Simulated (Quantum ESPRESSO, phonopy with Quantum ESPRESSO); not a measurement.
# CaSe (Fm-3m): phonons against volume, part 6 of 8

Aim: how the vibrations of CaSe shift with volume, and the expansion that follows.

Experimental results on record:
- heat capacity C_P per formula unit 48.1 J/mol/K near room temperature (given in “High-Throughput Prediction of Finite-Temperature Properties using the Quasi-Harmonic Approximation”, 2016, arXiv:1603.06924)

Quantum ESPRESSO 7.5; DFT PBE, scalar-relativistic, plane waves, GBRV ultrasoft pseudopotentials.

So far. Step 5 (Zone-centre response): The Born charges sum to zero within 0.0054 e; the rest is removed before use. Acoustic frequencies in this log differ from zero by the error of the sum rule, which ph.x does not impose. Step 6 (A displaced supercell): At this level the gap is 2.08 eV on the k-mesh of the self-consistent run, which can miss the band edges.

The database entry behind the starting cell differs from later determinations by our own check (0.1 to 0.3 % short, probably kX units), so it need not match the best structure at ambient conditions.

### 8. Lattice dynamics at this volume, V/V0 1

This step: DFT PBE, scalar-relativistic, plane waves, GBRV ultrasoft pseudopotentials (phonopy with Quantum ESPRESSO 4.10.0 / 7.5).

The job ended after 3.4 min (4 threads of Arm Neoverse V2, shared host).

Numbers from this step:

```yaml
point_group: m-3m
highest_frequency: 252.4 cm⁻¹
debye_temperature_from_the_second_moment: 281 K
lowest_frequency_on_the_path: 0 cm⁻¹
zero_point_energy: 0.05356 eV/cell
gamma_frequencies: 0, 0, 0, 169.1, 169.1, 169.1 cm⁻¹ (negative: imaginary)
```

Phonopy, LO-TO term from ph.x's tensors. The phonon branches at the labelled points (cm⁻¹):

| point | branch 1 | branch 2 | branch 3 | branch 4 | branch 5 | branch 6 |
| --- | --- | --- | --- | --- | --- | --- |
| Γ | 0 | 0 | 0 | 169 | 169 | 252 |
| halfway | 67 | 67 | 126 | 178 | 178 | 210 |
| X | 81 | 81 | 121 | 174 | 174 | 185 |
| halfway | 84 | 95 | 119 | 171 | 178 | 186 |
| U | 92 | 113 | 120 | 162 | 188 | 189 |
| jump to K | 92 | 113 | 120 | 162 | 188 | 189 |
| halfway | 77 | 96 | 123 | 142 | 183 | 235 |
| Γ | 0 | 0 | 0 | 169 | 169 | 252 |
| halfway | 76 | 76 | 108 | 160 | 160 | 250 |
| L | 114 | 114 | 145 | 145 | 154 | 247 |
| halfway | 106 | 108 | 136 | 154 | 171 | 220 |
| W | 105 | 105 | 121 | 166 | 186 | 186 |
| halfway | 90 | 101 | 117 | 171 | 179 | 186 |
| X | 81 | 81 | 121 | 174 | 174 | 185 |

The phonon branches as a text plot (rows in cm⁻¹):

```
    247 |**                      *******************
    237 |  **                   *                   *
    226 |    *                **                     *
    216 |                   **                        *
    205 |     **           *                           *
    195 |       **                                      *
    184 |         ***************                       *********
    174 |****************        ********             **     ****
    163 |                **        ***   ****       **  *****
    152 |                  *     **          ***********
    142 |       ***         **  *              *******
    131 |          **      *  **             **       ***
    121 |     **     **** *     *                        *** ****
    110 |                *******            *   *************
    100 |    *         **  ***  ***            *       *** ***
     89 |             * ***   **           * **              ***
     79 |       ********        ***         *                  **
     68 |  ** **                   **
     58 |    *                   **      ***
     47 |                          **
     37 | ***                        *   **
     26 |                            *  *
     16 | *                             *
      5 |*                            **
         Γ           X  U|K            Γ         L        W     X
```

Harmonic. Thermo, by row:

| T (K) | F_vib (meV/atom) | S (J/mol-atom/K) | C_V (J/mol-atom/K) |
| --- | --- | --- | --- |
| 0 | 26.78 | 0 | 0 |
| 50 | 26.31 | 3.455 | 8.21 |
| 100 | 22.19 | 12.49 | 17.53 |
| 150 | 13.6 | 20.38 | 21.11 |
| 200 | 1.34 | 26.69 | 22.66 |
| 250 | -13.87 | 31.84 | 23.44 |
| 300 | -31.52 | 36.16 | 23.88 |
| 350 | -51.24 | 39.86 | 24.15 |
| 400 | -72.75 | 43.1 | 24.33 |
| 450 | -95.84 | 45.97 | 24.46 |
| 500 | -120.3 | 48.55 | 24.55 |
| 550 | -146.1 | 50.9 | 24.61 |
| 600 | -173.1 | 53.04 | 24.67 |
| 650 | -201.1 | 55.02 | 24.71 |
| 700 | -230.1 | 56.85 | 24.74 |
| 750 | -260 | 58.56 | 24.76 |
| 800 | -290.7 | 60.16 | 24.78 |
| 850 | -322.3 | 61.66 | 24.8 |
| 900 | -354.6 | 63.08 | 24.82 |
| 950 | -387.7 | 64.42 | 24.83 |
| 1000 | -421.4 | 65.69 | 24.84 |

The modes has structure finer than the step of the table below, so its rows give means over 10 cm⁻¹, whole bins alone (the curve runs from -10 to 270 cm⁻¹). Peaks (cm⁻¹: height): Ca 102.6: 0.0112, 176.5: 0.0442, 211.7: 0.0173, 222.3: 0.0173, 232.9: 0.0181, 239.9: 0.0163; Se 111.4: 0.0603, 132.5: 0.0338.

Phonopy on the run's constants, 17x17x17 mesh, Gaussian sigma 2.0 cm⁻¹. Table of modes by wavenumber; means over each step; values in 1/cm⁻¹/cell:

| wavenumber (cm⁻¹) | Ca | Se |
| --- | --- | --- |
| 0 | 1.9e-5 | 4.0e-5 |
| 10 | 5.1e-6 | 1.1e-5 |
| 20 | 2.0e-4 | 4.0e-4 |
| 30 | 4.5e-4 | 9.3e-4 |
| 40 | 6.3e-4 | 0.00136 |
| 50 | 0.00140 | 0.00314 |
| 60 | 0.00197 | 0.00471 |
| 70 | 0.00336 | 0.00862 |
| 80 | 0.00730 | 0.0197 |
| 90 | 0.0106 | 0.0310 |
| 100 | 0.0105 | 0.0378 |
| 110 | 0.00831 | 0.0521 |
| 120 | 0.00519 | 0.0245 |
| 130 | 0.00932 | 0.0296 |
| 140 | 0.0135 | 0.0209 |
| 150 | 0.0238 | 0.0125 |
| 160 | 0.0319 | 0.0130 |
| 170 | 0.0377 | 0.0140 |
| 180 | 0.0395 | 0.0133 |
| 190 | 0.0201 | 0.00438 |
| 200 | 0.0130 | 0.00101 |
| 210 | 0.0136 | 8.2e-4 |
| 220 | 0.0138 | 0.00101 |
| 230 | 0.0138 | 0.00145 |
| 240 | 0.0137 | 0.00207 |
| 250 | 0.00625 | 0.00156 |
| 260 | 4.1e-5 | 1.9e-5 |

No LO-TO term. Modes at Γ, with each element's share of the kinetic energy:

| mode | frequency (cm⁻¹) | symmetry | Ca % | Se % |
| --- | --- | --- | --- | --- |
| 1 | 0.0 | T1u | 34 | 66 |
| 2 | 0.0 | T1u | 34 | 66 |
| 3 | 0.0 | T1u | 34 | 66 |
| 4 | 169.1 | T1u | 66 | 34 |
| 5 | 169.1 | T1u | 66 | 34 |
| 6 | 169.1 | T1u | 66 | 34 |

Displacements in mode 6 (169.1 cm⁻¹), the largest set to 1:
```
Ca1  0.00  0.00  1.00
Se2  0.00  0.00 -0.51
```

No mode is imaginary beyond numerical noise along the path.

The time given is that of the 2 pw.x runs on displaced cells behind this step.

### 9. Self-consistent run, V/V0 1.015

A tight ground state at this cell gives the energy of this member; its pressure is the stress at this cutoff, which can carry an offset from the finite basis.

This step: DFT PBE, scalar-relativistic, plane waves, GBRV ultrasoft pseudopotentials (Quantum ESPRESSO 7.5).

System of this step: CaSe. It takes space group Fm-3m (No. 225, cubic). The conventional cell has a = 5.987 Å, b = 5.987 Å, c = 5.987 Å, α = 90.00°, β = 90.00°, γ = 90.00°. Nearest to Ca lie 6 Se at 2.99 Å. Se has 6 Ca at 2.99 Å nearest. Farther neighbours and most contacts between anions are not listed.

Input file scf.in:

```
 &control
    calculation='scf',
    prefix='x',
    outdir='./tmp',
    pseudo_dir='./pseudo',
    tprnfor=.true.,
    tstress=.true.,
 /
 &system
    ibrav=0,
    nat=2,
    ntyp=2,
    ecutwfc=40.0,
    ecutrho=240.0,
    occupations='fixed',
    nbnd=10,
 /
 &electrons
    conv_thr=1.0d-12,
    mixing_beta=0.7,
    electron_maxstep=100,
 /
ATOMIC_SPECIES
 Ca     40.0780  Ca.upf
 Se     78.9710  Se.upf
CELL_PARAMETERS angstrom
     0.000000000    2.993425169    2.993425169
     2.993425169    0.000000000    2.993425169
     2.993425169    2.993425169    0.000000000
ATOMIC_POSITIONS crystal
 Ca     0.000000000   0.000000000   0.000000000
 Se     0.500000000   0.500000000   0.500000000
K_POINTS automatic
 8 8 8 0 0 0
```

Run with:

```bash
> OMP_NUM_THREADS=1 mpirun -n 4 pw.x -nk 4 -in scf.in > scf.out
```

The log of the run:

```text
[banner, memory and clock lines left out]
Program PWSCF v.7.5

     Message from routine setup:
     using ibrav=0 with symmetry is DISCOURAGED, use correct ibrav instead

     G-vector sticks info

     bravais-lattice index     =            0
     lattice parameter (alat)  =       7.9999  a.u.
     unit-cell volume          =     362.0194 (a.u.)^3
     number of atoms/cell      =            2
     number of atomic types    =            2
     number of electrons       =        16.00
[...]
atom    2 type  2   force =    -0.00000000    0.00000000    0.00000000

     Total force =     0.000000     Total SCF correction =     0.000000

     Computing stress (Cartesian axis) and pressure

          total   stress  (Ry/bohr**3)                   (kbar)     P=       -6.91
  -0.00004699  -0.00000000  -0.00000000           -6.91       -0.00       -0.00
  -0.00000000  -0.00004699  -0.00000000           -0.00       -6.91       -0.00
  -0.00000000  -0.00000000  -0.00004699           -0.00       -0.00       -6.91

     XML data file, charge density, pseudopotentials, collected wavefunctions
[key lines of the parts left out:]
!    total energy              =    -118.82568686 Ry
convergence has been achieved in  10 iterations
```

The job ended after 4.8 s (4 MPI ranks).

At this level the gap is 2.11 eV on the k-mesh of the self-consistent run, which can miss the band edges.

### 10. Zone-centre response

In a polar crystal the Born charges and ε∞ give the long-range dipole term that a finite supercell misses. They are those of this k-mesh and were not tested on a denser one; where the gap is small they converge slowly, and the LO modes with them.

Input file ph.in:

```
phonons
 &inputph
    prefix='x',
    outdir='./tmp',
    fildyn='x.dyn',
    tr2_ph=1.0d-18,
    epsil=.true.,
 /
0.000000000 0.000000000 0.000000000
```

scf.in is that of step 9.

Run with:

```bash
> OMP_NUM_THREADS=1 mpirun -n 4 ph.x -nk 4 -in ph.in > ph.out
```

The log of the run:

```text
[banner, memory and clock lines left out]
Program PHONON v.7.5

     ./tmp/x.save/

     IMPORTANT: XC functional enforced from input :
     Exchange-correlation= PBE
                           (   1   4   3   4   0   0   0)
     Any further DFT definition will be discarded
     Please, verify this is what you really want

     G-vector sticks info

     Reading collected, re-writing distributed wavefunctions in ./tmp/

     Number and degeneracy of irreps per q-point
       N         xq(1)         xq(2)         xq(3)   N irreps
[...]
freq (    1) =      -0.105276 [THz] =      -3.511616 [cm-1]
     freq (    2) =      -0.105276 [THz] =      -3.511616 [cm-1]
     freq (    3) =      -0.105276 [THz] =      -3.511616 [cm-1]
     freq (    4) =       4.902301 [THz] =     163.523144 [cm-1]
     freq (    5) =       4.902301 [THz] =     163.523144 [cm-1]
     freq (    6) =       4.902301 [THz] =     163.523144 [cm-1]
 **************************************************************************

     Mode symmetry, O_h (m-3m)  point group:

     freq (   1-   3) =         -3.5  [cm-1]   --> T_1u G_15  G_4- I
     freq (   4-   6) =        163.5  [cm-1]   --> T_1u G_15  G_4- I
```

It took 80 s on 4 MPI ranks.

The Born charges sum to zero within 0.0053 e; the rest is removed before use. Acoustic frequencies in this log differ from zero by the error of the sum rule, which ph.x does not impose.

### 11. A displaced supercell

One atom (for the harmonic constants) or a pair of atoms (for the cubic ones) is moved by a few hundredths of an ångström; the forces on all atoms give a column of force constants. The threshold is tight because the forces are small.

System of this step: CaSe. The structure is orthorhombic, space group Imm2 (No. 44). The conventional cell has a = 8.467 Å, b = 11.974 Å, c = 8.467 Å, α = 90.00°, β = 90.00°, γ = 90.00°. Ca has 6 Se at 2.98 to 3.01 Å nearest. Nearest to Ca lie 6 Se at 2.99 Å. Ca has 6 Se at 2.99 Å nearest. Nearest to Se lie 6 Ca at 2.99 Å. Farther neighbours and most contacts between anions are not listed.

Input file disp-00001.in:

```
 &control
    calculation='scf',
    prefix='x',
    outdir='./tmp',
    pseudo_dir='./pseudo',
    tprnfor=.true.,
    disk_io='none',
 /
 &system
    ibrav=0,
    nat=16,
    ntyp=2,
    ecutwfc=40.0,
    ecutrho=240.0,
    occupations='fixed',
    nbnd=66,
 /
 &electrons
    conv_thr=1.0d-11,
    mixing_beta=0.7,
    electron_maxstep=100,
 /
ATOMIC_SPECIES
 Ca     40.0780  Ca.upf
 Se     78.9710  Se.upf
CELL_PARAMETERS angstrom
     0.000000000    5.986850338    5.986850338
     5.986850338    0.000000000    5.986850338
     5.986850338    5.986850338    0.000000000
ATOMIC_POSITIONS crystal
 Ca     0.002362200   0.000000000   0.000000000
 Ca     0.500000000   0.000000000   0.000000000
 Ca     0.000000000   0.500000000   0.000000000
 Ca     0.500000000   0.500000000   0.000000000
 Ca     0.000000000   0.000000000   0.500000000
 Ca     0.500000000   0.000000000   0.500000000
 Ca     0.000000000   0.500000000   0.500000000
 Ca     0.500000000   0.500000000   0.500000000
 Se     0.250000000   0.250000000   0.250000000
 Se     0.750000000   0.250000000   0.250000000
 Se     0.250000000   0.750000000   0.250000000
 Se     0.750000000   0.750000000   0.250000000
 Se     0.250000000   0.250000000   0.750000000
 Se     0.750000000   0.250000000   0.750000000
 Se     0.250000000   0.750000000   0.750000000
 Se     0.750000000   0.750000000   0.750000000
K_POINTS automatic
 3 3 3 0 0 0
```

Run with:

```bash
> OMP_NUM_THREADS=1 mpirun -n 2 pw.x -nk 2 -in disp-00001.in > disp-00001.out
```

The log of the run:

```text
[banner, memory and clock lines left out]
Program PWSCF v.7.5

     Message from routine setup:
     using ibrav=0 with symmetry is DISCOURAGED, use correct ibrav instead

     G-vector sticks info

     bravais-lattice index     =            0
     lattice parameter (alat)  =      15.9997  a.u.
     unit-cell volume          =    2896.1550 (a.u.)^3
     number of atoms/cell      =           16
     number of atomic types    =            2
     number of electrons       =       128.00
[...]
atom    1 type  1   force =     0.00000000   -0.00223613   -0.00223613
     atom    2 type  1   force =     0.00000000    0.00063313    0.00063313
     atom    3 type  1   force =     0.00053289   -0.00001384    0.00010030
[...]
atom   15 type  2   force =     0.00000404    0.00007681    0.00007681
     atom   16 type  2   force =     0.00000013    0.00000173    0.00000173

     Total force =     0.003746     Total SCF correction =     0.000005
     Message from routine punch:
     Nothing written, as per user request (disk_io='none')
[key lines of the parts left out:]
!    total energy              =    -950.60499282 Ry
convergence has been achieved in  13 iterations
```

Run time: 3.3 min. Hardware: 2 MPI ranks.

### 12. Lattice dynamics at this volume, V/V0 1.015

This step: DFT PBE, scalar-relativistic, plane waves, GBRV ultrasoft pseudopotentials (phonopy with Quantum ESPRESSO 4.10.0 / 7.5).

It took 3.3 min on 4 threads.

No mode is imaginary beyond numerical noise along the path. The highest zone-centre mode (no LO–TO term) moved by -3.4 % for a volume change of +1.5 %.

The time given is that of the 2 pw.x runs on displaced cells behind this step.

### 13. Self-consistent run, V/V0 0.985

A tight ground state at this cell gives the energy of this member; its pressure is the stress at this cutoff, which can carry an offset from the finite basis.

This step: DFT PBE, scalar-relativistic, plane waves, GBRV ultrasoft pseudopotentials (Quantum ESPRESSO 7.5).

System of this step: CaSe. It takes space group Fm-3m (No. 225, cubic). The conventional cell has a = 5.927 Å, b = 5.927 Å, c = 5.927 Å, α = 90.00°, β = 90.00°, γ = 90.00°. Nearest to Ca lie 6 Se at 2.96 Å. Nearest to Se lie 6 Ca at 2.96 Å. Farther neighbours and most contacts between anions are not listed.

scf.in: that of step 10 with these lines changed.

```diff
@@ -26,5 +26,5 @@
 CELL_PARAMETERS angstrom
-     0.000000000    2.993425169    2.993425169
-     2.993425169    0.000000000    2.993425169
-     2.993425169    2.993425169    0.000000000
+     0.000000000    2.963637868    2.963637868
+     2.963637868    0.000000000    2.963637868
+     2.963637868    2.963637868    0.000000000
 ATOMIC_POSITIONS crystal
```

Run with:

```bash
> OMP_NUM_THREADS=1 mpirun -n 4 pw.x -nk 4 -in scf.in > scf.out
```

The log of the run:

```text
[banner, memory and clock lines left out]
Program PWSCF v.7.5

     Message from routine setup:
     using ibrav=0 with symmetry is DISCOURAGED, use correct ibrav instead

     G-vector sticks info

     bravais-lattice index     =            0
     lattice parameter (alat)  =       7.9203  a.u.
     unit-cell volume          =     351.3193 (a.u.)^3
     number of atoms/cell      =            2
     number of atomic types    =            2
     number of electrons       =        16.00
[...]
atom    2 type  2   force =     0.00000000    0.00000000   -0.00000000

     Total force =     0.000000     Total SCF correction =     0.000000

     Computing stress (Cartesian axis) and pressure

          total   stress  (Ry/bohr**3)                   (kbar)     P=        7.49
   0.00005094  -0.00000000  -0.00000000            7.49       -0.00       -0.00
  -0.00000000   0.00005094  -0.00000000           -0.00        7.49       -0.00
  -0.00000000  -0.00000000   0.00005094           -0.00       -0.00        7.49

     XML data file, charge density, pseudopotentials, collected wavefunctions
[key lines of the parts left out:]
!    total energy              =    -118.82566179 Ry
convergence has been achieved in  12 iterations
```

Elapsed: 4 s, on 4 MPI ranks.

The run ends at a pressure of 0.75 GPa.

### 14. Born charges and dielectric tensor

In a polar crystal the Born charges and ε∞ give the long-range dipole term that a finite supercell misses. They are those of this k-mesh and were not tested on a denser one; where the gap is small they converge slowly, and the LO modes with them.

ph.in is that of step 10.

scf.in is that of step 13.

Run with:

```bash
> OMP_NUM_THREADS=1 mpirun -n 4 ph.x -nk 4 -in ph.in > ph.out
```

The log of the run:

```text
[banner, memory and clock lines left out]
Program PHONON v.7.5

     ./tmp/x.save/

     IMPORTANT: XC functional enforced from input :
     Exchange-correlation= PBE
                           (   1   4   3   4   0   0   0)
     Any further DFT definition will be discarded
     Please, verify this is what you really want

     G-vector sticks info

     Reading collected, re-writing distributed wavefunctions in ./tmp/

     Number and degeneracy of irreps per q-point
       N         xq(1)         xq(2)         xq(3)   N irreps
[...]
freq (    1) =      -0.099385 [THz] =      -3.315129 [cm-1]
     freq (    2) =      -0.099385 [THz] =      -3.315129 [cm-1]
     freq (    3) =      -0.099385 [THz] =      -3.315129 [cm-1]
     freq (    4) =       5.252579 [THz] =     175.207172 [cm-1]
     freq (    5) =       5.252579 [THz] =     175.207172 [cm-1]
     freq (    6) =       5.252579 [THz] =     175.207172 [cm-1]
 **************************************************************************

     Mode symmetry, O_h (m-3m)  point group:

     freq (   1-   3) =         -3.3  [cm-1]   --> T_1u G_15  G_4- I
     freq (   4-   6) =        175.2  [cm-1]   --> T_1u G_15  G_4- I
```

It took 51 s on 4 MPI ranks; 3.4 min of CPU time.

ε∞:

```
5.69 0.00 0.00
0.00 5.69 0.00
0.00 0.00 5.69
```

The Born charges sum to zero within 0.0056 e; the rest is removed before use. Acoustic frequencies in this log differ from zero by the error of the sum rule, which ph.x does not impose.

### 15. Forces on a displaced cell

One atom (for the harmonic constants) or a pair of atoms (for the cubic ones) is moved by a few hundredths of an ångström; the forces on all atoms give a column of force constants. The threshold is tight because the forces are small.

System of this step: CaSe. It takes space group Imm2 (No. 44, orthorhombic). The conventional cell has a = 8.382 Å, b = 11.855 Å, c = 8.382 Å, α = 90.00°, β = 90.00°, γ = 90.00°. Nearest to Ca lie 6 Se at 2.95 to 2.98 Å. Ca has 6 Se at 2.96 Å nearest. Nearest to Ca lie 6 Se at 2.96 Å. Se has 6 Ca at 2.96 Å nearest. Farther neighbours and most contacts between anions are not listed.

disp-00001.in: that of step 11 with these lines changed.

```diff
@@ -26,7 +26,7 @@
 CELL_PARAMETERS angstrom
-     0.000000000    5.986850338    5.986850338
-     5.986850338    0.000000000    5.986850338
-     5.986850338    5.986850338    0.000000000
+     0.000000000    5.927275736    5.927275736
+     5.927275736    0.000000000    5.927275736
+     5.927275736    5.927275736    0.000000000
 ATOMIC_POSITIONS crystal
- Ca     0.002362200   0.000000000   0.000000000
+ Ca     0.002385942   0.000000000   0.000000000
  Ca     0.500000000   0.000000000   0.000000000
```

Run with:

```bash
> OMP_NUM_THREADS=1 mpirun -n 2 pw.x -nk 2 -in disp-00001.in > disp-00001.out
```

The log of the run:

```text
[banner, memory and clock lines left out]
Program PWSCF v.7.5

     Message from routine setup:
     using ibrav=0 with symmetry is DISCOURAGED, use correct ibrav instead

     G-vector sticks info

     bravais-lattice index     =            0
     lattice parameter (alat)  =      15.8405  a.u.
     unit-cell volume          =    2810.5544 (a.u.)^3
     number of atoms/cell      =           16
     number of atomic types    =            2
     number of electrons       =       128.00
[...]
atom    1 type  1   force =    -0.00000000   -0.00248524   -0.00248524
     atom    2 type  1   force =     0.00000000    0.00065760    0.00065760
     atom    3 type  1   force =     0.00054726   -0.00001530    0.00011030
[...]
atom   15 type  2   force =     0.00000476    0.00006943    0.00006943
     atom   16 type  2   force =     0.00000006    0.00000289    0.00000289

     Total force =     0.004137     Total SCF correction =     0.000003
     Message from routine punch:
     Nothing written, as per user request (disk_io='none')
[key lines of the parts left out:]
!    total energy              =    -950.60474108 Ry
convergence has been achieved in  13 iterations
```

Elapsed: 2.5 min, on 2 MPI ranks; 5 min of CPU time.

(Part 6 of 8 ends here.)

[Logs are printed without paths, hosts, clocks, repeated set-up lines and the standing remarks that a program may print on its own settings, such as how far it seeks lower states.]

[Hosts, paths, dates, database ids (printed as entryN), source tags and the programs' standing remarks are cut or masked in the printed files.]

[A step with changed settings may run another functional than the one named; its input shows which.]

[Of the runs on displaced cells, only some may be shown.]
